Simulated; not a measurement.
**The substitutional impurity Al_B in BP (F-43m) at charge −1**

How does the lattice of BP (F-43m) respond to Al_B at charge −1, and which states lie at the filling edge? The model is a cell of 54 host atoms with 1 B taken out and 1 Al put in.

Method: plane-wave PAW DFT, r2SCAN; relaxation and single points of a defect supercell at fixed charge in a uniform background.

**1. Starting point**

The cell holds 54 atoms: 26 B, 27 P and 1 Al. Its edges and angles: a = 9.623 Å, b = 9.623 Å, c = 9.623 Å, α = 60.0°, β = 60.0°, γ = 60.0°. It derives from BP (space group F-43m). Nearest the centre at fractional (0.667, 0.333, 0.667): Al47 at 0.00 Å, P22 at 1.96 Å, P40 at 1.96 Å, P24 at 1.96 Å, P28 at 1.96 Å, B41 at 3.21 Å, B35 at 3.21 Å, B29 at 3.21 Å. The cell carries charge −1.

Known beforehand: the electronic dielectric constant, 9.31, and the static one, 9.42, computed on the host (DFPT, PBEsol, on the r2SCAN cell), and a cell off the functional's own equilibrium shifts the ionic part.

The cell's shortest repeat is 9.6 Å.

The total moment is held at 1 μB.

**2. Relaxing the atoms, r2SCAN**

Random displacements of about 0.05 Å break the site symmetry at the start, so that the relaxation can reach a distorted minimum if there is one. Forces are taken on a 2×2×2 shifted mesh. The cell holds 1 electron more than the neutral one, with a uniform background that keeps it neutral on the whole. The electron count is odd, so at least one spin is unpaired; this run locks the moment at 1 μB.

qm1_M1.relax/input.yaml reads:

```yaml
crystal:
  lattice:
    - [0.0, 6.80455623, 6.80455623]
    - [6.80455623, 0.0, 6.80455623]
    - [6.80455623, 6.80455623, 0.0]
  atoms:
    - { symbol: B, position: [0.0, 0.0, 0.0] }
    - { symbol: P, position: [0.25, 0.25, 0.25] }
    - { symbol: B, position: [0.0, 0.0, 0.33333333] }
    - { symbol: P, position: [0.25, 0.25, 0.58333333] }
    - { symbol: B, position: [0.0, 0.0, 0.66666667] }
    - { symbol: P, position: [0.25, 0.25, 0.91666667] }
    - { symbol: B, position: [0.0, 0.33333333, 0.0] }
    - { symbol: P, position: [0.25, 0.58333333, 0.25] }
    - { symbol: B, position: [0.0, 0.33333333, 0.33333333] }
    - { symbol: P, position: [0.25, 0.58333333, 0.58333333] }
    - { symbol: B, position: [0.0, 0.33333333, 0.66666667] }
    - { symbol: P, position: [0.25, 0.58333333, 0.91666667] }
    - { symbol: B, position: [0.0, 0.66666667, 0.0] }
    - { symbol: P, position: [0.25, 0.91666667, 0.25] }
    - { symbol: B, position: [0.0, 0.66666667, 0.33333333] }
    - { symbol: P, position: [0.25, 0.91666667, 0.58333333] }
    - { symbol: B, position: [0.0, 0.66666667, 0.66666667] }
    - { symbol: P, position: [0.25, 0.91666667, 0.91666667] }
    - { symbol: B, position: [0.33333333, 0.0, 0.0] }
    - { symbol: P, position: [0.58333333, 0.25, 0.25] }
    - { symbol: B, position: [0.33333333, 0.0, 0.33333333] }
    - { symbol: P, position: [0.58333333, 0.25, 0.58333333] }
    - { symbol: B, position: [0.33333333, 0.0, 0.66666667] }
    - { symbol: P, position: [0.58333333, 0.25, 0.91666667] }
    - { symbol: B, position: [0.33333333, 0.33333333, 0.0] }
    - { symbol: P, position: [0.58333333, 0.58333333, 0.25] }
    - { symbol: B, position: [0.33333333, 0.33333333, 0.33333333] }
    - { symbol: P, position: [0.58333333, 0.58333333, 0.58333333] }
    - { symbol: B, position: [0.33333333, 0.33333333, 0.66666667] }
    - { symbol: P, position: [0.58333333, 0.58333333, 0.91666667] }
    - { symbol: B, position: [0.33333333, 0.66666667, 0.0] }
    - { symbol: P, position: [0.58333333, 0.91666667, 0.25] }
    - { symbol: B, position: [0.33333333, 0.66666667, 0.33333333] }
    - { symbol: P, position: [0.58333333, 0.91666667, 0.58333333] }
    - { symbol: B, position: [0.33333333, 0.66666667, 0.66666667] }
    - { symbol: P, position: [0.58333333, 0.91666667, 0.91666667] }
    - { symbol: B, position: [0.66666667, 0.0, 0.0] }
    - { symbol: P, position: [0.91666667, 0.25, 0.25] }
    - { symbol: B, position: [0.66666667, 0.0, 0.33333333] }
    - { symbol: P, position: [0.91666667, 0.25, 0.58333333] }
    - { symbol: B, position: [0.66666667, 0.0, 0.66666667] }
    - { symbol: P, position: [0.91666667, 0.25, 0.91666667] }
    - { symbol: B, position: [0.66666667, 0.33333333, 0.0] }
    - { symbol: P, position: [0.91666667, 0.58333333, 0.25] }
    - { symbol: B, position: [0.66666667, 0.33333333, 0.33333333] }
    - { symbol: P, position: [0.91666667, 0.58333333, 0.58333333] }
    - { symbol: Al, position: [0.66666667, 0.33333333, 0.66666667] }
    - { symbol: P, position: [0.91666667, 0.58333333, 0.91666667] }
    - { symbol: B, position: [0.66666667, 0.66666667, 0.0] }
    - { symbol: P, position: [0.91666667, 0.91666667, 0.25] }
    - { symbol: B, position: [0.66666667, 0.66666667, 0.33333333] }
    - { symbol: P, position: [0.91666667, 0.91666667, 0.58333333] }
    - { symbol: B, position: [0.66666667, 0.66666667, 0.66666667] }
    - { symbol: P, position: [0.91666667, 0.91666667, 0.91666667] }
  host:
    repeats: [3, 3, 3]
    atoms:
      - { symbol: B, position: [0.0, 0.0, 0.0] }
      - { symbol: P, position: [0.75, 0.75, 0.75] }
total_charge: -1
basis:
  ecutwfc: 500
  xc_grid: 2
hamiltonian:
  xc: r2scan
  pseudopotentials: { kind: paw, paw: { folder: soft_1 } }
kpoints:
  mp_grid: { grid: [2, 2, 2], shift: [0.5, 0.5, 0.5] }
magnetization:
  spin_polarized: true
  initial_magnetization: 1
  spin_locking: { lock_magnetization: hard }
scf:
  occupations: { method: fixed }
  max_iter: 100
output:
  forces: true
  charged_corrections:
    epsilon: 9.31
    static_epsilon: 9.42
    defect_position: [0.666667, 0.333333, 0.666667]
relax:
  f_tol: 0.02
  max_steps: 80
  random_displacement: { amplitude: 0.05, seed: 567 }
checkpoint:
  write: "../qm1_M1.relax.run"
  compress: false
  write_wavefunctions: true
  write_every: 100000
```

On the command line:

```sh
$ dft run input.yaml --threads 4 --pin off --max-ram 7536MiB --backend cpu --events-out ev --progress --plain --runs-dir out
```

Numbers of over 12 decimals in the logs are rounded to 6 here.

What it wrote:

```text
[... repeated set-up lines and file paths are left out, and long positions are rounded to six places ...]
Warning: This run holds its total moment fixed (magnetization.spin_locking.lock_magnetization: hard) and mixes its density by anderson or broyden (scf.mixing.algorithm, typed or taken by auto). [...]
Engine: dft, aarch64-unknown-linux-gnu
Pseudopotentials: kind: paw
Pseudopotential: B, paw, valence charge 3, recommended cutoff 500 eV (meta_gga), soft_1/B.paw
Pseudopotential: P, paw, valence charge 5, recommended cutoff 500 eV (meta_gga), soft_1/P.paw
Pseudopotential: Al, paw, valence charge 3, recommended cutoff 500 eV (meta_gga), soft_1/Al.paw
Functional definition: r2SCAN
  parameter k0 = 0.174
  parameter k1 = 0.065
  parameter a1 = 4.9479
  exchange = r2scan_x(k0 = k0, k1 = k1, a1 = a1)
  correlation = r2scan_c
Crystal: 54 atoms, lattice volume = 630.129 Å³
Basis set: ecut = 500 eV, 16049 PW (Γ), exchange–correlation on 144×144×144 points (8 copies of the dense FFT grid, shifted against one another)
Bands: 163, of which v1, the nominal top of the filled ones, is band 109 counted from 1 (108 counted from 0)
Symmetry: 1 space group operations
k-points: 4 of 8 (time reversal used)
Non-local potential: B, projectors of the file, l = 0: 2, l = 1: 2, l = 2: 1
Non-local potential: P, projectors of the file, l = 0: 2, l = 1: 2, l = 2: 1
Non-local potential: Al, projectors of the file, l = 0: 2, l = 1: 2, l = 2: 1
PAW form: soft (Blöchl's): semilocal exchange-correlation on the pseudo side does not see the compensation charge
PAW frozen core: B, regenerated for the run's functional (the file was generated under x = pbe(κ = 0.804, μ = 0.219515), c = pbe(β = 0.066725))
PAW frozen core: P, regenerated for the run's functional (the file was generated under x = pbe(κ = 0.804, μ = 0.219515), c = pbe(β = 0.066725))
PAW frozen core: Al, regenerated for the run's functional (the file was generated under x = pbe(κ = 0.804, μ = 0.219515), c = pbe(β = 0.066725))
PAW one-centre angular grid: B, 302 points (default); XC on 223 of its mesh's 2233 points in the sphere
PAW one-centre angular grid: P, 302 points (default); XC on 160 Gauss nodes
PAW one-centre angular grid: Al, 302 points (default); XC on 160 Gauss nodes
Initial density: superposition of atomic densities (chi_scale 0.1, normalization cell, long waves kept (reshape's long-wave potential 0.06 eV rms))
Starting moments: Σ|m| = 1 μB on 54 of 54 sites
Initial wavefunctions: pseudopotential atomic-orbital guess
Functional: x = r2scan, c = r2scan; τ floored in thin density (d = 2e-4 eV/Å³)
SCF iter   1: F=—  HF=-25126.123737 eV  |F-HF|=—  |Δ(HF+E_count)|=         —  Δρ=4.24e-2 (↑4.20e-2 ↓4.24e-2)  dr2=4.84e1  dr2_τ=1.40e0  dr2_m=3.08e-3  M=1.000 μB ∫|m|=1.000 μB  β_m=1.20  ethr=3.10e-3  ⟨swp⟩=6.8  Hψ=4704  notcnv=0  defer=412
preconditioner: auto → Resta (q_TF=auto, 2.284 Å⁻¹)  ε∞=4.5  [insulator: Δε(μ)=0.161 eV  Ē_g=11.659 eV  n_scr=136 (ndim 8)  ℏωp=21.8 eV  f_vac=0.000  ε∞_Penn≈4.5]
spin=Collinear: Resta preconditioning applied to the charge; magnetization (m = ρ↑ − ρ↓) channel mixes plain (no charge-response kernel on spin).
SCF iter   2: F=—  HF=-25119.989713 eV  |F-HF|=—  |Δ(HF+E_count)|=    6.13e0  Δρ=2.95e-2 (↑2.94e-2 ↓2.95e-2)  dr2=2.21e1  dr2_τ=4.85e-2  dr2_m=2.08e-4  M=1.000 μB ∫|m|=1.010 μB  β_m=1.20  ethr=3.10e-3  ⟨swp⟩=2.4  Hψ=2062  notcnv=0  defer=402  κ⁻¹=1.0e0(r=1)
SCF iter   3: F=—  HF=-25116.707616 eV  |F-HF|=—  |Δ(HF+E_count)|=    3.28e0  Δρ=1.02e-2 (↑1.02e-2 ↓1.02e-2)  dr2=2.40e0  dr2_τ=9.86e-3  dr2_m=2.42e-4  M=1.000 μB ∫|m|=1.027 μB  β_m=1.20  ethr=3.10e-3  ⟨swp⟩=3.8  Hψ=1919  notcnv=0  defer=406  κ⁻¹=6.2e-2(r=2)
SCF iter   4: F=—  HF=-25116.616768 eV  |F-HF|=—  |Δ(HF+E_count)|=   9.08e-2  Δρ=5.04e-3 (↑5.04e-3 ↓5.03e-3)  dr2=6.78e-1  dr2_τ=1.92e-3  dr2_m=7.67e-6  M=1.000 μB ∫|m|=1.018 μB  β_m=1.20  ethr=1.11e-3  ⟨swp⟩=3.0  Hψ=1600  notcnv=0  defer=418  κ⁻¹=7.0e-3(r=3)
SCF iter   5: F=—  HF=-25116.587144 eV  |F-HF|=—  |Δ(HF+E_count)|=   2.96e-2  Δρ=9.62e-4 (↑9.62e-4 ↓9.31e-4)  dr2=1.54e-2  dr2_τ=3.87e-4  dr2_m=3.91e-5  M=1.000 μB ∫|m|=1.014 μB  β_m=1.20  ethr=3.12e-4  ⟨swp⟩=3.2  Hψ=1817  notcnv=0  defer=420  κ⁻¹=1.2e-4(r=4)
SCF iter   6: F=—  HF=-25116.591299 eV  |F-HF|=—  |Δ(HF+E_count)|=   4.16e-3  Δρ=6.56e-4 (↑6.47e-4 ↓6.56e-4)  dr2=5.50e-3  dr2_τ=1.41e-4  dr2_m=3.31e-6  M=1.000 μB ∫|m|=1.019 μB  β_m=1.20  ethr=7.10e-6  ⟨swp⟩=3.9  Hψ=1597  notcnv=0  defer=420  κ⁻¹=6.2e-5(r=5)
SCF iter   7: F=—  HF=-25116.594008 eV  |F-HF|=—  |Δ(HF+E_count)|=   2.71e-3  Δρ=1.62e-4 (↑1.56e-4 ↓1.62e-4)  dr2=4.56e-4  dr2_τ=5.09e-6  dr2_m=5.19e-6  M=1.000 μB ∫|m|=1.019 μB  β_m=1.20  ethr=2.54e-6  ⟨swp⟩=3.0  Hψ=2188  notcnv=0  defer=420  κ⁻¹=5.3e-6(r=6)
SCF iter   8: F=—  HF=-25116.594153 eV  |F-HF|=—  |Δ(HF+E_count)|=   1.45e-4  Δρ=8.74e-5 (↑8.74e-5 ↓8.44e-5)  dr2=1.12e-4  dr2_τ=9.11e-7  dr2_m=4.20e-7  M=1.000 μB ∫|m|=1.017 μB  β_m=1.20  ethr=2.10e-7  ⟨swp⟩=2.0  Hψ=1516  notcnv=0  defer=420  κ⁻¹=3.2e-6(r=7)
SCF iter   9: F=—  HF=-25116.594212 eV  |F-HF|=—  |Δ(HF+E_count)|=   5.95e-5  Δρ=1.74e-5 (↑1.72e-5 ↓1.74e-5)  dr2=4.40e-6  dr2_τ=1.45e-7  dr2_m=4.06e-7  M=1.000 μB ∫|m|=1.017 μB  β_m=1.20  ethr=4.61e-9  ⟨swp⟩=3.4  Hψ=4575  notcnv=0  κ⁻¹=2.7e-7(r=8)
SCF iter  10: F=-25116.594211 eV  HF=-25116.594213 eV  |F-HF|=2.05e-6  |Δ(HF+E_count)|=   7.23e-7  Δρ=8.79e-6 (↑8.50e-6 ↓8.79e-6)  dr2=1.37e-6  dr2_τ=9.16e-8  dr2_m=1.79e-8  M=1.000 μB ∫|m|=1.017 μB  ethr=2.03e-9  ⟨swp⟩=4.1  Hψ=3356  notcnv=0
SCF 1 converged in 10 iterations: F = -25116.594211 eV  dr2 = 1.37e-6
  greatest PAW one-centre occupation: 0.782 electrons in one spin orbital (limit 2), on the P atom at site 39 (counted from 0), in its partial waves of l = 0
relax step   1: F+E_penalty+E_count = -25116.59421077 eV  Δ(F+E_penalty+E_count) = +0.000e0 eV  max|allowed force component| = 5.681e0 eV/Å  Δτ_max = 0.0000 Å  (10 SCF iters, dr2 threshold 1.00e-5 eV, accepted)
[... the SCF cycles and remarks between the steps are left out from here to the last step ...]
relax step   2: F+E_penalty+E_count = -25120.52755726 eV  Δ(F+E_penalty+E_count) = -3.933e0 eV  max|allowed force component| = 1.204e0 eV/Å  Δτ_max = 0.1974 Å  (8 SCF iters, dr2 threshold 1.00e-4 eV, accepted)
relax step   3: F+E_penalty+E_count = -25121.09374410 eV  Δ(F+E_penalty+E_count) = -5.662e-1 eV  max|allowed force component| = 1.064e-1 eV/Å  Δτ_max = 0.0736 Å  (6 SCF iters, dr2 threshold 9.06e-5 eV, accepted)
relax step   4: F+E_penalty+E_count = -25121.09537270 eV  Δ(F+E_penalty+E_count) = -1.629e-3 eV  max|allowed force component| = 8.672e-2 eV/Å  Δτ_max = 0.0091 Å  (8 SCF iters, dr2 threshold 7.08e-7 eV, accepted)
relax step   5: F+E_penalty+E_count = -25121.09719733 eV  Δ(F+E_penalty+E_count) = -1.825e-3 eV  max|allowed force component| = 1.367e-2 eV/Å  Δτ_max = 0.0077 Å  (6 SCF iters, dr2 threshold 4.70e-7 eV, accepted)
iter 1 solved again at ethr=2.96e-11 eV; its pass at ethr=3.10e-3 eV (dr2=6.43e-8 eV) is discarded
SCF iter   1: F=—  HF=-25121.097197 eV  |F-HF|=—  |Δ(HF+E_count)|=         —  Δρ=1.72e-6 (↑1.68e-6 ↓1.72e-6)  dr2=6.43e-8  dr2_τ=2.67e-10  dr2_m=4.41e-10  M=1.000 μB ∫|m|=1.012 μB  β_m=1.20  ethr=2.96e-11  ⟨swp⟩=1.0  Hψ=3072  notcnv=0  defer=411
SCF iter   2: F=-25121.097197 eV  HF=-25121.097197 eV  |F-HF|=7.10e-9  |Δ(HF+E_count)|=   3.67e-9  Δρ=1.26e-6 (↑1.26e-6 ↓1.26e-6)  dr2=3.44e-8  dr2_τ=1.36e-10  dr2_m=2.85e-11  M=1.000 μB ∫|m|=1.012 μB  ethr=2.96e-11  ⟨swp⟩=2.0  Hψ=2716  notcnv=0
SCF 6 converged in 2 iterations: F = -25121.097197 eV  dr2 = 3.44e-8
relax step   6: F+E_penalty+E_count = -25121.09719733 eV  Δ(F+E_penalty+E_count) = -8.567e-9 eV  max|allowed force component| = 1.367e-2 eV/Å  Δτ_max = 0.0000 Å  (2 SCF iters, accepted)
NSCF: frozen V_eff on 4 k-points
the band table was solved once a step of the walk had ended and its energy, with any forces and stress, was formed, with the checks that follow a solve (8068 applications of the Hamiltonian). They found nothing against the state; [...]
iter 1 solved again at ethr=1.58e-11 eV; its pass at ethr=3.10e-3 eV (dr2=3.42e-8 eV) is discarded
SCF iter   1: F=—  HF=-25121.097197 eV  |F-HF|=—  |Δ(HF+E_count)|=         —  Δρ=1.26e-6 (↑1.26e-6 ↓1.26e-6)  dr2=3.42e-8  dr2_τ=1.36e-10  dr2_m=2.81e-11  M=1.000 μB ∫|m|=1.012 μB  β_m=1.20  ethr=1.58e-11  ⟨swp⟩=1.0  Hψ=3640  notcnv=0
SCF iter   2: F=-25121.097197 eV  HF=-25121.097197 eV  |F-HF|=5.99e-9  |Δ(HF+E_count)|=   4.55e-9  Δρ=9.54e-7 (↑9.52e-7 ↓9.54e-7)  dr2=1.92e-8  dr2_τ=7.62e-11  dr2_m=2.56e-12  M=1.000 μB ∫|m|=1.012 μB  ethr=1.57e-11  ⟨swp⟩=2.8  Hψ=2215  notcnv=0
SCF 7 converged in 2 iterations: F = -25121.097197 eV  dr2 = 1.92e-8
NSCF: frozen V_eff on 4 k-points
the band table was solved once a step of the walk had ended and its energy, with any forces and stress, was formed, with the checks that follow a solve (4891 applications of the Hamiltonian). They found nothing against the state; [...]
SCF converged after 2 iterations
Stability not checked: this state was not tested for a lower state beside it, because the mixer in use, unlike msr1, does not test its closes by its own steps (another_mixer; see scf.mixing.algorithm and scf.lower_state_search)
Magnetization: 1.0000 μB (109.0000 up, 108.0000 down)
Absolute magnetization: 1.0129 μB (∫|ρ↑−ρ↓|, with the PAW one-centre terms)
Spin contamination: 0.0003 ħ² per cell (⟨S²⟩ above its minimum at these occupations)
Per-site moments (μB) at R_I (Å): [(0.00571211, 0.808392), (0.0048361, 0.793635), (0.00604299, 0.808834), [... 51 left out ...]
Free energy (F): -25121.097197 eV
Harris-Foulkes:  -25121.097197 eV  (|F-HF|=5.99e-9)
Internal energy: -25121.097197 eV  (E = F + TS)
E sigma→0 (E₀):  -25121.097197 eV
Fermi energy:    11.049214 (↑ 11.058118, ↓ 9.238036) eV
--- Per-component energies (eV) ---
  E_band       = 545.986214
  E_kinetic    = 3275.366028
  E_local      = -1646.041510  (includes V_loc(G=0)·N_el)
  E_nonlocal   = 1059.615607
  E_hartree    = 481.525744
  E_xc         = -2763.825250
  E_vxc        = -2960.633258  (∫ρ·V_xc dr)
  E_paw        = -17830.115793  (= ΣΔE_a)
  E_vpaw       = -279.415888  (= ΣTr[D̂ρ^β])
  E_aug_tail   = 0.000009  (compensation charges beyond the density's cutoff)
  E_vtau       = 134.043745  (kinetic-family band-sum trace: ∫τ·v_τ [+ j·A + Jᵃ·Aᵃ] dr)
  E_ewald      = -7694.629684
  E_core_change = -2.992347  (= ΣΔE_core)
  E_smearing   = -0.000000  (= −TS)
  E_closure    = 0.000000  (closes the sum)
  E_deformation_potential = -16.426192  (in the stress; not in F)
  Σ components = -25121.097197   (vs F -25121.097197, Δ=0.00e0)
--- Forces (eV/Å), atoms counted from 1 ---
  atom   1  B      0.00106861     0.00090365    -0.00097244
  atom   2  P     -0.00211701     0.00612760     0.00253636
  [... 19 atoms left out ...]
  atom  22  P      0.01371017     0.00518782     0.00811013
  [... 1 atom left out ...]
  atom  24  P      0.00213702     0.00069216     0.00675820
  atom  25  B     -0.00197850     0.00101841    -0.00071263
  [... 2 atoms left out ...]
  atom  28  P      0.00449807     0.00858064    -0.00145547
  atom  29  B     -0.00155061     0.00048131    -0.00109946
  [... 5 atoms left out ...]
  atom  35  B      0.00102794     0.00054701    -0.00179393
  [... 4 atoms left out ...]
  atom  40  P      0.00662365    -0.00604291     0.00271824
  atom  41  B      0.00044027     0.00640593    -0.00314123
  [... 3 atoms left out ...]
  atom  45  B     -0.00128852    -0.00170336     0.00210820
  [... 1 atom left out ...]
  atom  47  Al    -0.00803760    -0.00609036    -0.00720426
  [... 7 atoms left out ...]
  max |Σ_I F_I| component: 2.32e-3 eV/Å
--- Charged-cell corrections in eV (Makov–Payne, q = -1.000 e, ε = 9.420) ---
  F (periodic)     = -25121.097197  (uncorrected; the corrections below are reported, never added to it)
  E_corr1          = +0.257494  (monopole, q²α_M/2εL)
  F Makov-Payne    = -25120.839703  (F + E_corr1; no measured alignment; for a localised charge, not one spread in a band: unchecked)
  no potential alignment in this run, which stands beside a crystal: run the host's input off dft write-host-input, and read the two finished runs by dft place-levels (neither reads a slab, a wire or a sheet, whose cell leaves a vacuum)
--- Band table (eV; the first three rows and the last of 8) ---
  k-point 0 ↑: bands = ["-6.8996", "-5.8769", "-5.2534", "-5.2531", [... 155 left out ...] "15.7739", "15.7741", "15.8091", "16.8143"]
  k-point 1 ↑: bands = ["-6.5570", "-6.2091", "-5.8597", "-5.5689", [... 155 left out ...] "15.7816", "15.7965", "15.8545", "15.9055"]
  [... further k-points left out ...]
--- Relaxed structure (6 steps of the walk, 6 accepted, 0 SCFs on fresh bases) ---
  F+E_penalty+E_count = -25121.09719733 eV   max|allowed force component| = 1.367e-2 eV/Å
  atoms:
    - { symbol: B, position: [0.000577, -0.000163, -0.000213] }
    - { symbol: P, position: [0.249291, 0.250871, 0.248586] }
    [... 19 atoms left out ...]
    - { symbol: P, position: [0.574235, 0.240739, 0.573433] }
    [... 1 atom left out ...]
    - { symbol: P, position: [0.574131, 0.240738, 0.944226] }
    - { symbol: B, position: [0.329426, 0.333542, 0.003726] }
    [... 2 atoms left out ...]
    - { symbol: P, position: [0.574183, 0.611567, 0.573353] }
    - { symbol: B, position: [0.329563, 0.333485, 0.666155] }
    [... 5 atoms left out ...]
    - { symbol: B, position: [0.329486, 0.671031, 0.666175] }
    [... 4 atoms left out ...]
    - { symbol: P, position: [0.945002, 0.240696, 0.573441] }
    - { symbol: B, position: [0.666925, -0.003873, 0.666117] }
    [... 3 atoms left out ...]
    - { symbol: B, position: [0.666920, 0.333474, 0.328804] }
    [... 1 atom left out ...]
    - { symbol: Al, position: [0.667016, 0.333595, 0.666249] }
    [... 7 atoms left out ...]
```

The job ended after 4.7 min (4 threads of Arm Neoverse V2, shared host; peak memory 3.6 GiB; 19 min of CPU time).

Step by step:

| step | energy less that of the first step (eV) | largest force component (eV/Å) |
| --- | --- | --- |
| 1 | 0.0000 | 5.6808 |
| 2 | -3.9333 | 1.2043 |
| 3 | -4.4995 | 0.1064 |
| 4 | -4.5012 | 0.0867 |
| 5 | -4.5030 | 0.0137 |
| 6 | -4.5030 | 0.0137 |

The atoms that moved most (Å, from the sites as typed, ahead of the random displacement, the mean shift of all atoms taken out):

```
atom      dx      dy      dz  length
 P28   0.127  -0.128   0.128   0.221
 P40  -0.128   0.128   0.127   0.221
 P24   0.127   0.127  -0.128   0.221
 P22  -0.127  -0.127  -0.127   0.220
 B11   0.000   0.029   0.029   0.042
 B43   0.029   0.029   0.000   0.041
 B53   0.029   0.001   0.029   0.041
 B25   0.030   0.001  -0.028   0.040
```

The largest force component ends at 0.0137 eV/Å, within the tolerance of 0.02 eV/Å. The energy fell by 4.50 eV, counted from the randomly displaced start.

Neighbours of Al47 at the end:

```csv
atom,distance (Å)
P28,2.184
P24,2.184
P40,2.184
P22,2.188
B53,3.246
B43,3.247
B11,3.247
B37,3.247
B9,3.247
B35,3.248
B51,3.248
B5,3.248
B25,3.248
B45,3.248
B29,3.248
B41,3.249
```

[end of part 1 of 2]

[Logs are printed without paths, hosts, clocks, repeated set-up lines and the standing remarks that a program may print on its own settings, such as how far it seeks lower states.]

[Hosts, paths, dates, database ids (printed as entryN), source tags and the programs' standing remarks are cut or masked in the printed files.]

[A defect's name tells the site on which it was built; relaxed atoms can leave that site.]

[For some hosts the program warned that the k-mesh of the response run may be too coarse for force constants and the static dielectric constant; such warnings are not shown here.]
